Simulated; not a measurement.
**Carriers in AgBr**

Wanted: the gap, valleys, effective masses and constant-relaxation-time transport of AgBr.

Program: an electronic-structure code. Level of theory: DFT LDA, scalar-relativistic, plane waves, norm-conserving pseudopotentials. Results are calculated unless marked as measured.

### 1. Set-up

It takes space group F-43m (No. 216, cubic). Conventional cell: a = 6.240 Å, b = 6.240 Å, c = 6.240 Å, α = 90.00°, β = 90.00°, γ = 90.00°. Nearest to Ag lie 4 Br at 2.70 Å. Nearest to Br lie 4 Ag at 2.70 Å. Farther neighbours and most contacts between anions are not listed.

### 2. A first look on a coarse mesh

A cheap first run: it tells metal from semiconductor and sets the mesh and the occupations of what follows.

Contents of input.yaml:

```yaml
crystal:
  lattice:
    - [0.0, 3.119896, 3.119896]
    - [3.119896, 0.0, 3.119896]
    - [3.119896, 3.119896, 0.0]
  atoms:
    - { symbol: Ag, position: [0.0, 0.0, 0.0] }
    - { symbol: Br, position: [0.25, 0.25, 0.25] }
kpoints:
  mp_grid: { grid: [6, 6, 6] }
hamiltonian:
  xc: lda
  pseudopotentials: { kind: nc }
scf:
  occupations: { method: gaussian, width: 0.1 }
output:
  forces: true
  stress: true
  eigenvalues: true
```

Launch:

```sh
$ dft run input.yaml --threads 4 --pin off --max-ram 9216MiB --backend cpu --events-out ev --progress --plain --runs-dir out
```

Numbers of over 12 decimals in the logs are rounded to 6 here.

Output:

```text
Engine: dft, x86_64-unknown-linux-gnu
Pseudopotentials: kind: nc
Pseudopotential: Ag, nc, valence charge 19, recommended cutoff 1170.089609 eV (normal), Ag.nc.paw (PseudoDojo's, or run here from an input of PseudoDojo's)
Pseudopotential: Br, nc, valence charge 7, recommended cutoff 598.650497 eV (normal), Br.nc.paw (PseudoDojo's, or run here from an input of PseudoDojo's)
Functional definition: SPW92
  exchange = slater_x
  correlation = pw_c
Crystal: 2 atoms, lattice volume = 60.737 Å³
Basis set: ecut = 1170.089609 eV, 5577 PW (Γ)
Bands: 17, of which v1, the nominal top of the filled ones, is band 13 counted from 1 (12 counted from 0)
Symmetry: 24 space group operations
Space group: F-43m (ITA 216), of the structure as read, at distance tolerance 3.9e-5 Å
k-points: 16 of 216 (time reversal used)
Non-local potential: Ag, projectors of the file, l = 0: 2, l = 1: 2, l = 2: 2
Non-local potential: Br, projectors of the file, l = 0: 2, l = 1: 2, l = 2: 2
Initial density: superposition of atomic densities (chi_scale 0.1, normalization cell, long waves kept (reshape's long-wave potential 0.00 eV rms))
Initial wavefunctions: pseudopotential atomic-orbital guess
Functional: x = slater, c = lda
SCF iter   1: F=—  HF=-4647.667895 eV  |F-HF|=—  |Δ(HF+E_count)|=         —  Δρ=4.31e-2  dr2=1.40e0  ethr=3.10e-3  ⟨swp⟩=5.1  Hψ=1392  notcnv=0
preconditioner: auto → none  [insulator: Δε(μ)=0.832 eV  Ē_g=10.600 eV  σ=0.100 eV  W_gap=1.00  n_scr=14 (ndim 8)  ℏωp=20.2 eV  f_vac=0.163  D(μ)=0.00/eV (n_scr^D=0)  ε∞_Penn≈4.6]
SCF iter   2: F=—  HF=-4647.316254 eV  |F-HF|=—  |Δ(HF+E_count)|=   3.52e-1  Δρ=2.46e-2  dr2=3.46e-1  ethr=3.10e-3  ⟨swp⟩=3.6  Hψ=792  notcnv=0
SCF iter   3: F=—  HF=-4647.214229 eV  |F-HF|=—  |Δ(HF+E_count)|=   1.02e-1  Δρ=4.04e-3  dr2=5.25e-3  ethr=1.33e-3  ⟨swp⟩=3.1  Hψ=582  notcnv=0
SCF iter   4: F=—  HF=-4647.213692 eV  |F-HF|=—  |Δ(HF+E_count)|=   5.37e-4  Δρ=1.05e-3  dr2=2.48e-4  ethr=2.02e-5  ⟨swp⟩=2.4  Hψ=454  notcnv=0
SCF iter   5: F=—  HF=-4647.213659 eV  |F-HF|=—  |Δ(HF+E_count)|=   3.35e-5  Δρ=2.32e-4  dr2=1.70e-5  ethr=9.53e-7  ⟨swp⟩=2.6  Hψ=467  notcnv=0
SCF iter   6: F=—  HF=-4647.213575 eV  |F-HF|=—  |Δ(HF+E_count)|=   8.33e-5  Δρ=6.22e-5  dr2=1.66e-6  ethr=6.52e-8  ⟨swp⟩=2.1  Hψ=399  notcnv=0
SCF iter   7: F=-4647.213575 eV  HF=-4647.213575 eV  |F-HF|=1.05e-8  |Δ(HF+E_count)|=   5.09e-7  Δρ=5.33e-6  dr2=1.53e-8  ethr=3.85e-10  ⟨swp⟩=5.1  Hψ=1638  notcnv=0
SCF 1 converged in 7 iterations: F = -4647.213575 eV  dr2 = 1.53e-8
SCF converged after 7 iterations
Free energy (F): -4647.213575 eV
Harris-Foulkes:  -4647.213575 eV  (|F-HF|=1.05e-8)
Internal energy: -4647.213575 eV  (E = F + TS)
E sigma→0 (E₀):  -4647.213575 eV
Fermi energy:    5.065523 eV
--- Per-component energies (eV) ---
  E_band       = -448.003848
  E_kinetic    = 1564.493409
  E_local      = -4670.319990  (includes V_loc(G=0)·N_el)
  E_nonlocal   = -2.936942
  E_hartree    = 1643.365466
  E_xc         = -766.669374
  E_vxc        = -625.963457  (∫ρ·V_xc dr)
  E_ewald      = -2415.146144
  E_smearing   = -0.000000  (= −TS)
  E_closure    = -0.000000  (closes the sum)
  Σ components = -4647.213575   (vs F -4647.213575, Δ=0.00e0)
--- Forces (eV/Å), atoms counted from 1 ---
  atom   1  Ag     0.00000000    -0.00000000     0.00000000
  atom   2  Br    -0.00000000     0.00000000    -0.00000000
  max |Σ_I F_I| component: 2.04e-16 eV/Å
--- Stress (GPa, compression-positive) ---
       -3.539664      -0.000000      -0.000000
        0.000000      -3.539664       0.000000
       -0.000000       0.000000      -3.539664
  P = ⅓ Tr σ = -3.5397 GPa (-35.397 kbar)
--- Band table (eV; the first three rows and the last of 16) ---
  k-point 0: bands = [... 9 lower, 2.2147, 4.6659, 4.6659, 4.6659, 5.4515, 11.7338, 11.7338, 11.7338]
  k-point 1: bands = [... 9 lower, 2.2097, 3.8214, 4.5173, 4.5173, 6.3998, 11.1273, 11.9778, 11.9778]
  k-point 2: bands = [... 9 lower, 2.2306, 2.8199, 4.2094, 4.2094, 7.4028, 10.9295, 12.1825, 12.1825]
  k-point 15: bands = [... 9 lower, 2.4119, 2.4403, 2.8850, 3.3826, 9.6287, 9.6746, 12.4718, 12.6547]
```

Run time: 7.3 s. Hardware: 4 threads of Intel Xeon at 2.50GHz (Skylake/Cascade Lake), shared host; peak memory 0.4 GiB; 11 s of CPU time.

This step gave:

| Quantity | Value |
| --- | --- |
| free energy | -4647.2136 eV |
| pressure | -3.540 GPa |
| energy per atom | -2323.6068 eV |
| volume per atom | 30.37 Å³/atom |
| VBM k | 0, 0, 0 |
| CBM k | 0, 0, 0 |
| gap on the ground-state mesh | 0.7856 eV |
| direct gap on the ground-state mesh | 0.7856 eV |

The cell starts stretched (-3.5 GPa), and the mesh shows a gap of 0.79 eV.

### 3. Relaxing the structure

Gaps and masses hang on the geometry, which is therefore relaxed at this level first.

input.yaml, the sections that differ from step 2:

```yaml
kpoints:
  mp_grid: { grid: [8, 8, 8] }
scf:
  occupations: { method: gaussian, width: 0.02 }
relax:
  adjacent_minimum: "off"
  f_tol: 0.005
  max_steps: 80
  cell: { stress_tol: 0.05 }
# crystal, hamiltonian, output: as in step 2
```

Output:

```text
[...]
Crystal: 2 atoms, lattice volume = 60.737 Å³
Basis set: ecut = 1170.089609 eV, 5577 PW (Γ)
Bands: 17, of which v1, the nominal top of the filled ones, is band 13 counted from 1 (12 counted from 0)
Symmetry: 24 space group operations
[...]
k-points: 29 of 512 (time reversal used)
[...]
SCF iter   1: F=—  HF=-4647.669099 eV  |F-HF|=—  |Δ(HF+E_count)|=         —  Δρ=4.31e-2  dr2=1.40e0  ethr=3.10e-3  ⟨swp⟩=5.0  Hψ=2587  notcnv=0
[...]
SCF iter   7: F=-4647.214420 eV  HF=-4647.214420 eV  |F-HF|=1.06e-8  |Δ(HF+E_count)|=   4.42e-7  Δρ=5.80e-6  dr2=1.57e-8  ethr=3.85e-10  ⟨swp⟩=4.7  Hψ=2793  notcnv=0
SCF 1 converged in 7 iterations: F = -4647.214420 eV  dr2 = 1.57e-8
relax step   1: F+E_penalty+E_count = -4647.21442027 eV  Δ(F+E_penalty+E_count) = +0.000e0 eV  max|allowed force component| = 3.886e-16 eV/Å  Δτ_max = 0.0000 Å  P = -3.549 GPa  Ω = 60.737 Å³  (7 SCF iters, dr2 threshold 1.00e-7 eV, accepted)
Crystal: 2 atoms, lattice volume = 54.273 Å³
Basis set: ecut = 1170.089609 eV, 4957 PW (Γ)
[...]
iter 1 solved again at ethr=1.49e-5 eV; its pass at ethr=3.10e-3 eV (dr2=3.86e-3 eV) is discarded
[...]
SCF iter   6: F=-4647.287276 eV  HF=-4647.287276 eV  |F-HF|=3.86e-9  |Δ(HF+E_count)|=   2.28e-8  Δρ=5.68e-6  dr2=5.59e-9  ethr=7.69e-10  ⟨swp⟩=6.8  Hψ=2616  notcnv=0
SCF 2 converged in 6 iterations: F = -4647.287276 eV  dr2 = 5.59e-9
relax step   2: F+E_penalty+E_count = -4647.28727565 eV  Δ(F+E_penalty+E_count) = -7.286e-2 eV  max|allowed force component| = 2.683e-16 eV/Å  Δτ_max = 0.0000 Å  P = +0.437 GPa  Ω = 54.273 Å³  energy of the carried Pulay correction = +3.855e-4 eV  (6 SCF iters, dr2 threshold 2.00e-7 eV, accepted)
Crystal: 2 atoms, lattice volume = 54.914 Å³
Basis set: ecut = 1170.089609 eV, 5029 PW (Γ)
[...]
SCF iter   4: F=-4647.287897 eV  HF=-4647.287897 eV  |F-HF|=9.25e-8  |Δ(HF+E_count)|=   1.55e-7  Δρ=1.52e-5  dr2=1.17e-7  ethr=7.69e-10  ⟨swp⟩=8.0  Hψ=2908  notcnv=0
SCF 3 converged in 4 iterations: F = -4647.287897 eV  dr2 = 1.17e-7
relax step   3: F+E_penalty+E_count = -4647.28789666 eV  Δ(F+E_penalty+E_count) = -6.210e-4 eV  max|allowed force component| = 2.382e-16 eV/Å  Δτ_max = 0.0000 Å  P = -0.099 GPa  Ω = 54.914 Å³  energy of the carried Pulay correction = +3.454e-4 eV  (4 SCF iters, dr2 threshold 2.00e-7 eV, accepted)
[...]
relax step   4: F+E_penalty+E_count = -4647.28794261 eV  Δ(F+E_penalty+E_count) = -4.595e-5 eV  max|allowed force component| = 3.076e-16 eV/Å  Δτ_max = 0.0000 Å  P = -0.003 GPa  Ω = 54.794 Å³  energy of the carried Pulay correction = +3.528e-4 eV  (4 SCF iters, dr2 threshold 2.47e-8 eV, accepted)
[...]
SCF iter   6: F=-4647.287835 eV  HF=-4647.287835 eV  |F-HF|=1.00e-11  |Δ(HF+E_count)|=  5.46e-12  Δρ=2.27e-7  dr2=1.56e-11  ethr=1.00e-12  ⟨swp⟩=6.0  Hψ=2629  notcnv=0
SCF 5 converged in 6 iterations: F = -4647.287835 eV  dr2 = 1.56e-11
relax step   5: F+E_penalty+E_count = -4647.28783462 eV  Δ(F+E_penalty+E_count) = +1.080e-4 eV  max|allowed force component| = 2.729e-16 eV/Å  Δτ_max = 0.0000 Å  P = -0.011 GPa  Ω = 54.794 Å³  stress off target by 1.14e-2 GPa  SCF on the basis re-selected at this cell (its energy is not comparable with the rows above)  (6 SCF iters)
basis re-selected at this cell: Δ(F+E_penalty+E_count) = +1.080e-4 eV, ΔP = -0.009 GPa vs the last step (what re-selecting the basis moved, of the pressure what is left beyond the Pulay correction that the steps carried, after the strain that the cell walked since its last selection, with what the two solves' SCF thresholds leave and, on support functions, any second-order correction that the steps lacked; it is no measure of the basis error at this ecutwfc). The dense FFT grid was sized anew with the basis: this SCF ran on 48×48×48 points, the steps before it on 50×50×50, so part of this shift can come from that change (see relax.cell in the input reference). [rest of the remark cut]
SCF converged after 6 iterations
Free energy (F): -4647.287835 eV
[...]
Internal energy: -4647.287835 eV  (E = F + TS)
E sigma→0 (E₀):  -4647.287835 eV
Fermi energy:    6.451699 eV
[...]
--- Stress (GPa, compression-positive) ---
       -0.011353      -0.000000      -0.000000
       -0.000000      -0.011353       0.000000
       -0.000000       0.000000      -0.011353
  P = ⅓ Tr σ = -0.0114 GPa (-0.114 kbar)
--- Band table (eV; the first three rows and the last of 29) ---
  k-point 0: bands = [... 9 lower, 3.2529, 6.1131, 6.1131, 6.1131, 6.7897, 13.0784, 13.0784, 13.0784]
  k-point 1: bands = [... 9 lower, 3.2474, 5.4380, 6.0076, 6.0076, 7.5079, 12.6792, 13.2531, 13.2531]
  k-point 2: bands = [... 9 lower, 3.2510, 4.5294, 5.7494, 5.7494, 8.4272, 12.3076, 13.5355, 13.5355]
  k-point 28: bands = [... 9 lower, 3.5095, 3.6503, 3.7675, 4.6507, 11.4959, 11.6526, 13.1275, 13.9703]
--- Relaxed structure (4 steps of the walk, 4 accepted, 1 SCFs on fresh bases) ---
  F+E_penalty+E_count = -4647.28783462 eV   max|allowed force component| = 2.729e-16 eV/Å   (the final SCF, on the basis selected at the relaxed cell)
  cell:  # Å, volume = 54.7941 Å³
    - [0, 3.014634, 3.014634]
    - [3.014634, 0, 3.014634]
    - [3.014634, 3.014634, 0]
  atoms:
    - { symbol: Ag, position: [0, 0, 0] }
    - { symbol: Br, position: [0.250000, 0.250000, 0.250000] }
```

The job ended after 58 s (4 threads; peak memory 0.5 GiB).

Relaxation path:

```csv
step,energy less that of the first step (eV),largest force component (eV/Å),pressure (GPa),volume (Å³)
1,0.0000,0.0000,-3.55,60.74
2,-0.0729,0.0000,0.44,54.27
3,-0.0735,0.0000,-0.10,54.91
4,-0.0735,0.0000,0.00,54.79
5*,-0.0734,0.0000,-0.01,54.79
```

Relaxation steps marked * repeat the geometry before them on a plane-wave basis chosen anew for their cell, so energy and pressure can jump there.

Forces are held to the 24 operations that the run works with; a distortion that breaks them can't arise in this run.

```csv
"conventional cell, symmetrised",before,after,change
a (Å),6.240,6.029,-3.4 %
b (Å),6.240,6.029,-3.4 %
c (Å),6.240,6.029,-3.4 %
volume (Å³/atom),30.37,27.40,-9.8 %
```

Final coordinates:

```cif
data_structure
_symmetry_space_group_name_H-M 'P 1'
_symmetry_Int_Tables_number 1
_cell_length_a 4.2633
_cell_length_b 4.2633
_cell_length_c 4.2633
_cell_angle_alpha 60.000
_cell_angle_beta 60.000
_cell_angle_gamma 60.000
_cell_volume 54.79
loop_
_atom_site_label
_atom_site_type_symbol
_atom_site_fract_x
_atom_site_fract_y
_atom_site_fract_z
_atom_site_occupancy
Ag1 Ag 0.00000 0.00000 0.00000 1
Br2 Br 0.25000 0.25000 0.25000 1
```

This step gave:

| Item | Value |
| --- | --- |
| free energy | -4647.2878 eV |
| pressure | -0.01135 GPa |
| energy per atom | -2323.6439 eV |
| volume per atom | 27.40 Å³/atom |
| gap on the ground-state mesh | 0.6766 eV |
| direct gap on the ground-state mesh | 0.6766 eV |

The relaxation ends with a pressure of -0.01 GPa.

### 4. Relaxation

This relaxation starts from the cell in which the run before ended, with a plane-wave basis chosen for that cell.

input.yaml: that of step 3 with these lines changed.

```diff
@@ -2,5 +2,5 @@
   lattice:
-    - [0.0, 3.119896, 3.119896]
-    - [3.119896, 0.0, 3.119896]
-    - [3.119896, 3.119896, 0.0]
+    - [0.0, 3.0146335464, 3.0146335464]
+    - [3.0146335464, 0.0, 3.0146335464]
+    - [3.0146335464, 3.0146335464, 0.0]
   atoms:
```

Output:

```text
[...]
Crystal: 2 atoms, lattice volume = 54.794 Å³
Basis set: ecut = 1170.089609 eV, 4957 PW (Γ)
Bands: 17, of which v1, the nominal top of the filled ones, is band 13 counted from 1 (12 counted from 0)
Symmetry: 24 space group operations
[...]
k-points: 29 of 512 (time reversal used)
[...]
k-point 28: bands = [... 9 lower, 3.5095, 3.6503, 3.7675, 4.6507, 11.4959, 11.6526, 13.1275, 13.9703]
--- Relaxed structure (1 steps of the walk, 1 accepted, 1 SCFs on fresh bases) ---
[...]
cell:  # Å, volume = 54.7941 Å³
    - [0.0, 3.0146335464, 3.0146335464]
    - [3.0146335464, 0.0, 3.0146335464]
    - [3.0146335464, 3.0146335464, 0.0]
  atoms:
    - { symbol: Ag, position: [0.0, 0.0, 0.0] }
    - { symbol: Br, position: [0.25, 0.25, 0.25] }
[key lines of the parts left out:]
SCF converged after 4 iterations
Free energy (F): -4647.287835 eV
Fermi energy:    6.451698 eV
P = ⅓ Tr σ = -0.0113 GPa (-0.113 kbar)
```

Run time: 29 s. Hardware: 4 threads; peak memory 0.47 GiB.

Little changed from the start: no atom moved by 0.005 Å and no cell edge by 0.1 %.

### 5. Tight relaxation

The runs that follow take small differences, which need a base closer to rest than an ordinary relaxation gives.

input.yaml, the sections that differ from step 4:

```yaml
scf:
  occupations: { method: fixed }
relax:
  adjacent_minimum: "off"
  f_tol: 0.001
  max_steps: 60
  cell: { stress_tol: 0.01 }
# crystal, kpoints, hamiltonian, output: as in step 4
```

Output:

```text
[...]
Crystal: 2 atoms, lattice volume = 54.794 Å³
Basis set: ecut = 1170.089609 eV, 4957 PW (Γ)
Bands: 17, of which v1, the nominal top of the filled ones, is band 13 counted from 1 (12 counted from 0)
Symmetry: 24 space group operations
[...]
k-points: 29 of 512 (time reversal used)
[...]
k-point 28: bands = [... 9 lower, 3.5121, 3.6531, 3.7700, 4.6538, 11.5003, 11.6561, 13.1313, 13.9738]
--- Relaxed structure (2 steps of the walk, 2 accepted, 1 SCFs on fresh bases) ---
[...]
cell:  # Å, volume = 54.7806 Å³
    - [0, 3.014387, 3.014387]
    - [3.014387, 0, 3.014387]
    - [3.014387, 3.014387, 0]
  atoms:
    - { symbol: Ag, position: [0, 0, 0] }
    - { symbol: Br, position: [0.250000, 0.250000, 0.250000] }
[key lines of the parts left out:]
SCF converged after 6 iterations
Free energy (F): -4647.287836 eV
Fermi energy:    6.116726 eV
P = ⅓ Tr σ = -0.0003 GPa (-0.003 kbar)
```

The job ended after 26 s (4 threads; peak memory 0.47 GiB).

Little changed from the start: no atom moved by 0.005 Å and no cell edge by 0.1 %.

Numbers from this step:

```yaml
pressure: -2.73e-4 GPa
volume_per_atom: 27.39 Å³/atom
gap_on_the_ground_state_mesh: 0.6763 eV
direct_gap_on_the_ground_state_mesh: 0.6763 eV
```

### 6. Bands over the whole zone

Transport needs the bands over the whole zone. They are solved at fixed density on 14×14×14 points, with empty bands.

Contents of input.yaml:

```yaml
crystal:
  lattice:
    - [0.0, 3.0143865733, 3.0143865733]
    - [3.0143865733, 0.0, 3.0143865733]
    - [3.0143865733, 3.0143865733, 0.0]
  atoms:
    - { symbol: Ag, position: [0.0, 0.0, 0.0] }
    - { symbol: Br, position: [0.25, 0.25, 0.25] }
kpoints:
  mp_grid: { grid: [8, 8, 8] }
  band_path:
    path:
      - [[0.0, 0.0, 0.0], [-0.5, -0.5, 0.0], [-0.375, -0.375, 0.25]]
      - [[-0.375, 0.0, 0.375], [0.0, 0.0, 0.0], [0.0, 0.0, 0.5], [-0.5, -0.25, 0.25], [-0.5, -0.5, 0.0]]
    npoints: 8
hamiltonian:
  xc: lda
  pseudopotentials: { kind: nc }
scf:
  occupations: { method: gaussian, width: 0.01 }
  n_extra_bands: 8
output:
  eigenvalues: true
  boltztrap: { nscf_kmesh: [14, 14, 14] }
checkpoint:
  read: start.run
  write: ck
  compress: false
  write_wavefunctions: false
  write_every: 100000
```

Output:

```text
[...]
Crystal: 2 atoms, lattice volume = 54.781 Å³
Basis set: ecut = 1170.089609 eV, 4957 PW (Γ)
Bands: 21, of which v1, the nominal top of the filled ones, is band 13 counted from 1 (12 counted from 0)
Symmetry: 24 space group operations
[...]
k-points: 29 of 512 (time reversal used)
[...]
SCF iter   2: F=-4647.287836 eV  HF=-4647.287836 eV  |F-HF|=3.12e-9  |Δ(HF+E_count)|=   3.60e-8  Δρ=2.57e-6  dr2=3.39e-9  ethr=6.87e-12  ⟨swp⟩=7.1  Hψ=2474  notcnv=0
SCF 1 converged in 2 iterations: F = -4647.287836 eV  dr2 = 3.39e-9
NSCF: frozen V_eff on 50 k-points
[...]
SCF converged after 2 iterations
Free energy (F): -4647.287836 eV
[...]
Internal energy: -4647.287836 eV  (E = F + TS)
E sigma→0 (E₀):  -4647.287836 eV
Fermi energy:    6.454961 eV
[...]
--- Band table (eV; the first three rows and the last of 29) ---
  k-point 0: bands = [... 9 lower, 3.2554, 6.1167, 6.1167, 6.1167, 6.7931, 13.0818, 13.0818, 13.0818, ... 4 higher]
  k-point 1: bands = [... 9 lower, 3.2499, 5.4414, 6.0111, 6.0111, 7.5114, 12.6826, 13.2565, 13.2565, ... 4 higher]
  k-point 2: bands = [... 9 lower, 3.2535, 4.5325, 5.7528, 5.7528, 8.4309, 12.3112, 13.5390, 13.5390, ... 4 higher]
  k-point 28: bands = [... 9 lower, 3.5121, 3.6530, 3.7700, 4.6537, 11.5003, 11.6561, 13.1313, 13.9738, ... 4 higher]
```

It took 24 s on 4 threads; peak memory 0.58 GiB.

This step gave:

```yaml
gap_on_the_ground_state_mesh: 0.6764 eV
direct_gap_on_the_ground_state_mesh: 0.6764 eV
```

Electronic bands along the path, in eV, zero at the Fermi level of the run; v1 is the highest filled band, c1 the lowest empty one:

```csv
point,v4,v3,v2,v1,c1,c2
Γ,-3.20,-0.34,-0.34,-0.34,0.34,6.63
halfway,-3.12,-1.65,-1.24,-1.24,2.63,4.96
X,-3.05,-2.71,-2.16,-2.16,3.52,4.47
halfway,-3.07,-2.89,-2.18,-2.05,3.79,4.63
U,-3.13,-2.88,-2.24,-1.77,4.19,5.05
jump to K,-3.13,-2.88,-2.24,-1.77,4.19,5.05
halfway,-3.15,-2.05,-1.45,-0.73,2.72,5.81
Γ,-3.20,-0.34,-0.34,-0.34,0.34,6.63
halfway,-3.20,-1.92,-0.70,-0.70,1.98,5.86
L,-3.14,-3.02,-1.09,-1.09,2.64,6.50
halfway,-3.14,-2.92,-1.86,-1.42,3.88,5.64
W,-2.94,-2.80,-2.69,-1.80,5.04,5.20
halfway,-3.03,-2.90,-2.36,-1.94,4.12,4.73
X,-3.05,-2.71,-2.16,-2.16,3.52,4.47
```

The electronic bands as a text plot (rows in eV, shown from -5.4 to 4.5 only):

```
    4.3 |            +   +++                           +     +
    3.8 |              ++   ++                        +       ++
    3.4 |         +++++       ++                     +          +
    3.0 |       ++                                  +
    2.6 |     ++                +              +++++
    2.2 |                        ++          ++
    1.8 |    +                              +
    1.4 |  ++                      ++      +
    1.0 |                                ++
    0.6 | +                          +  +
    0.1 |+                            ++
   -0.3 |**                        ********
   -0.7 | ***                   ******  *  ****
   -1.1 |  *****            **** ****    **    *******
   -1.5 |    *****         *    ***        *        *****
   -1.9 |       *****  **** *****           *         ** *******
   -2.3 |         *  *******  **             **         *    ****
   -2.7 |          ***********                 **     ***********
   -3.1 |********************************************************
   -3.6 |
   -4.0 |
   -4.4 |         **********                           **********
   -4.8 |*********         **********************************
   -5.2 | ******************  ********   ************      ******
         Γ           X  U|K            Γ         L        W     X
```

On this path the gap is direct, 0.68 eV, with the valence top at Γ and the conduction bottom at Γ.

(Part 1 of 2 ends here.)

[Launcher and loader lines and one remark on files are left out of these logs.]

[Logs are printed without paths, hosts, clocks, repeated set-up lines and the standing remarks that a program may print on its own settings, such as how far it seeks lower states.]

[Hosts, paths, dates, database ids (printed as entryN), source tags and the programs' standing remarks are cut or masked in the printed files.]
